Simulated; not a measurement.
# AgI: hot electrons and the phonons, part 2 of 2

Aim: follow the phonons of AgI as the electron temperature rises. The cell was relaxed beforehand at this level; its volume lies 12.7 % under that of the starting entry.

DFT LDA, scalar-relativistic, plane waves, PAW.

So far. Step 8 (Phonons, smearing width 0.5 eV, width 0.5 eV): Against step 6 (now smearing width 0.5 eV and width 0.5 eV), the free energy moves by -23.6 meV an atom and the log mean frequency goes from 69.9 cm⁻¹ to 68.6 cm⁻¹. Step 9 (Self-consistent run, smearing width 0.9 eV, width 0.9 …): Against step 7 (now smearing width 0.9 eV and width 0.9 eV), the free energy moves by -224.1 meV an atom and the pressure goes from 0.22 to 1.59 GPa. The relaxed cell has a = 4.491, c = 6.343 Å (conventional setting).

## 11. Dispersion with thermal carriers, carrier screening no (continued)

No LO-TO term; unit eigenvectors of the mass-weighted matrix. Modes at Γ, with each element's share of the kinetic energy:

| mode | frequency (cm⁻¹) | symmetry | Ag % | I % |
| --- | --- | --- | --- | --- |
| 1 | 0.0 | - | 46 | 54 |
| 2 | 0.0 | - | 46 | 54 |
| 3 | 0.0 | - | 46 | 54 |
| 4 | 118.4 | - | 54 | 46 |
| 5 | 118.6 | - | 54 | 46 |
| 6 | 118.6 | - | 54 | 46 |

Displacements in mode 4 (118.4 cm⁻¹), the largest set to 1:
```
Ag1  0.00  0.00  1.00
I2   0.00  0.00 -0.85
```

Displacements in mode 5 (118.6 cm⁻¹), the largest set to 1:
```
Ag1  1.00  0.00  0.00
I2  -0.85  0.00  0.00
```

Lowest modes at the softest wavevector of the mesh; phase exp(i q.(R + tau)). The modes at q = (0.500, 0.000, 0.500) (shares of kinetic energy by element, %):

| mode | frequency (cm⁻¹) | Ag % | I % |
| --- | --- | --- | --- |
| 1 | 19.8 | 53 | 47 |
| 2 | 19.8 | 53 | 47 |
| 3 | 83.1 | 77 | 23 |
| 4 | 125.9 | 47 | 53 |
| 5 | 126.1 | 47 | 53 |
| 6 | 131.9 | 23 | 77 |

Displacements in mode 1 (19.8 cm⁻¹), the largest set to 1, in the home cell:
```
Ag1 -0.71  0.00 -1.00
I2  -0.61  0.00 -0.86
```

Displacements in mode 5 (126.1 cm⁻¹), the largest set to 1, in the home cell:
```
Ag1  0.00 -1.00  0.00
I2   0.00  0.99  0.00
```

Phonopy on the run's constants, 15x15x17 mesh, Gaussian sigma 2.0 cm⁻¹. The modes by wavenumber; read off at these points; values in 1/cm⁻¹/cell:

| wavenumber (cm⁻¹) | Ag | I |
| --- | --- | --- |
| -5.0 | 0 | 0 |
| 0.0 | 1.3e-4 | 1.5e-4 |
| 5.0 | 0.00125 | 0.00142 |
| 10.0 | 0.00502 | 0.00540 |
| 15.0 | 0.0157 | 0.0153 |
| 20.0 | 0.0437 | 0.0378 |
| 22.7 | 0.0552 | 0.0447 |
| 23.8 | 0.0559 | 0.0442 |
| 25.0 | 0.0542 | 0.0418 |
| 30.0 | 0.0345 | 0.0257 |
| 35.0 | 0.0265 | 0.0190 |
| 40.0 | 0.0302 | 0.0205 |
| 45.0 | 0.0173 | 0.0114 |
| 50.0 | 0.00284 | 0.00230 |
| 55.0 | 0.00297 | 0.00242 |
| 60.0 | 0.00403 | 0.00298 |
| 65.0 | 0.00581 | 0.00386 |
| 70.0 | 0.00896 | 0.00524 |
| 75.0 | 0.0141 | 0.00692 |
| 80.0 | 0.0273 | 0.0103 |
| 83.1 | 0.0362 | 0.0116 |
| 85.0 | 0.0334 | 0.00962 |
| 90.0 | 0.0259 | 0.00432 |
| 95.0 | 0.0150 | 0.00118 |
| 100.0 | 0.00243 | 7.7e-5 |
| 105.0 | 1.2e-5 | 0 |
| 110.0 | 1.2e-4 | 0.00183 |
| 115.0 | 0.00506 | 0.0323 |
| 120.0 | 0.0326 | 0.0654 |
| 125.0 | 0.0655 | 0.0823 |
| 130.0 | 0.0668 | 0.0929 |
| 131.2 | 0.0664 | 0.0968 |
| 135.0 | 0.0485 | 0.0806 |
| 140.0 | 0.00980 | 0.0167 |
| 145.0 | 2.8e-5 | 4.2e-5 |
| 150.0 | 0 | 0 |

Harmonic mean-square displacement, third of the trace. U eq, by row:

| T (K) | Ag1 U_eq (Å²) | I2 U_eq (Å²) |
| --- | --- | --- |
| 0 | 0.00331 | 0.00246 |
| 100 | 0.01757 | 0.01327 |
| 300 | 0.05175 | 0.039 |
| 600 | 0.1033 | 0.07785 |

U (Cartesian) at 300 K (Å²), principal values of the symmetric part by kind of site:

| atom | atoms with these values | low | middle | high | mean |
| --- | --- | --- | --- | --- | --- |
| Ag1 | 1 | 0.0515 | 0.0518 | 0.0519 | 0.0517 |
| I2 | 1 | 0.0388 | 0.0390 | 0.0391 | 0.0390 |

In full for I2:

```
 0.0391 -0.0001  0.0000
-0.0001  0.0391  0.0000
 0.0000  0.0000  0.0389
```

Against step 8 (now smearing width 0.45 eV, without carrier screening and width 0.45 eV), the free energy moves by +9.0 meV an atom.

## 12. Dispersion with thermal carriers, carrier screening yes

Input file input.yaml:

```yaml
crystal:
  lattice:
    - [-2.245302586, 2.245302586, 3.1716346927]
    - [2.245302586, -2.245302586, 3.1716346927]
    - [2.245302586, 2.245302586, -3.1716346927]
  atoms:
    - { symbol: Ag, position: [0.25, 0.75, 0.5] }
    - { symbol: I, position: [0.0, 0.0, 0.0] }
kpoints:
  mp_grid: { grid: [10, 10, 10] }
hamiltonian:
  xc: lda
scf:
  occupations: { method: fermi_dirac, width: 0.45 }
  n_extra_bands: 8
output:
  eigenvalues: true
phonons:
  method: dfpt
  qmesh: [2, 2, 2]
  temperatures: { t_max: 1000, t_step: 50 }
  qpath:
    path:
      - [[0.0, 0.0, 0.0], [0.0, 0.0, 0.5], [0.25, 0.25, 0.25], [0.0, 0.5, 0.0], [0.0, 0.0, 0.0], [0.5, 0.5, -0.5], [0.37529203, 0.62470797, -0.37529203]]
      - [[-0.37529203, 0.37529203, 0.37529203], [0.0, 0.0, 0.0]]
      - [[0.0, 0.0, 0.5], [-0.25058406, 0.25058406, 0.5]]
      - [[0.5, 0.5, -0.25058406], [0.5, 0.5, -0.5]]
    npoints: 10
  carrier_screening: true
```

On the command line:

```sh
$ dft run input.yaml --threads 4 --pin off --max-ram 8192MiB --backend cpu --events-out ev --progress --plain --runs-dir out
```

Run time: 4.8 min. Hardware: 4 threads of Arm Neoverse V1, shared host; peak memory 2.3 GiB; 19 min of CPU time.

This step gave:

```yaml
zero_point_energy: 0.03199 eV/cell
highest_frequency: 139.4 cm⁻¹
mean_frequency: 85.9 cm⁻¹
phonon_gap: 99, 112.7 cm⁻¹, widest gap in the spectrum
debye_temperature_moment2: 180 K, from the second moment of the spectrum
log_mean_frequency: 68.9 cm⁻¹
```

ε∞:

```
5.91 0.00 0.00
0.00 5.91 0.00
0.00 0.00 5.91
```

Between step 11 and this run (with carrier screening) the value for the highest frequency moves from 138 cm⁻¹ to 139 cm⁻¹.

## 13. Phonons, smearing width 0.9 eV, width 0.9 eV

A run of this session that gave no result, listed at the end.

input.yaml, as its differences from that of step 12:

```diff
@@ -13,3 +13,3 @@
 scf:
-  occupations: { method: fermi_dirac, width: 0.45 }
+  occupations: { method: fermi_dirac, width: 0.9 }
   n_extra_bands: 8
@@ -28,2 +28 @@
     npoints: 10
-  carrier_screening: true
```

Elapsed: 2.7 min, on 4 threads; peak memory 3.2 GiB.

The run ended with an error after its SCF cycle had converged; no result of it is taken.

## 14. Summary of results

```json
{
 "Fermi-Dirac width x as an electron temperature (eV), first and last": "0.05 and 0.9",
 "electron temperature (K), first and last": "580 and 10444",
 "pressure change (GPa), first and last": "-0.003 and 1.597",
 "gap between the band sets (eV), first and last": "1.056 and 1.143",
 "Fermi level - valence top (eV), first and last": "0.5767 and 1.425"
}
```

At the last point the carriers raise the mean pressure on the clamped cell by 1.6 GPa. Frequencies are ranked by size, not followed by pattern, so where modes cross a single mode can soften far more than these figures show. Members whose phonon run failed have blanks; those runs are listed at the end. The ions stay cold while the electrons are hot. Spin–orbit coupling is left out, which can shift and split bands of the heavier elements.

[Launcher and loader lines and one remark on files are left out of these logs.]

[Logs are printed without paths, hosts, clocks, repeated set-up lines and the standing remarks that a program may print on its own settings, such as how far it seeks lower states.]

[Hosts, paths, dates, database ids (printed as entryN), source tags and the programs' standing remarks are cut or masked in the printed files.]
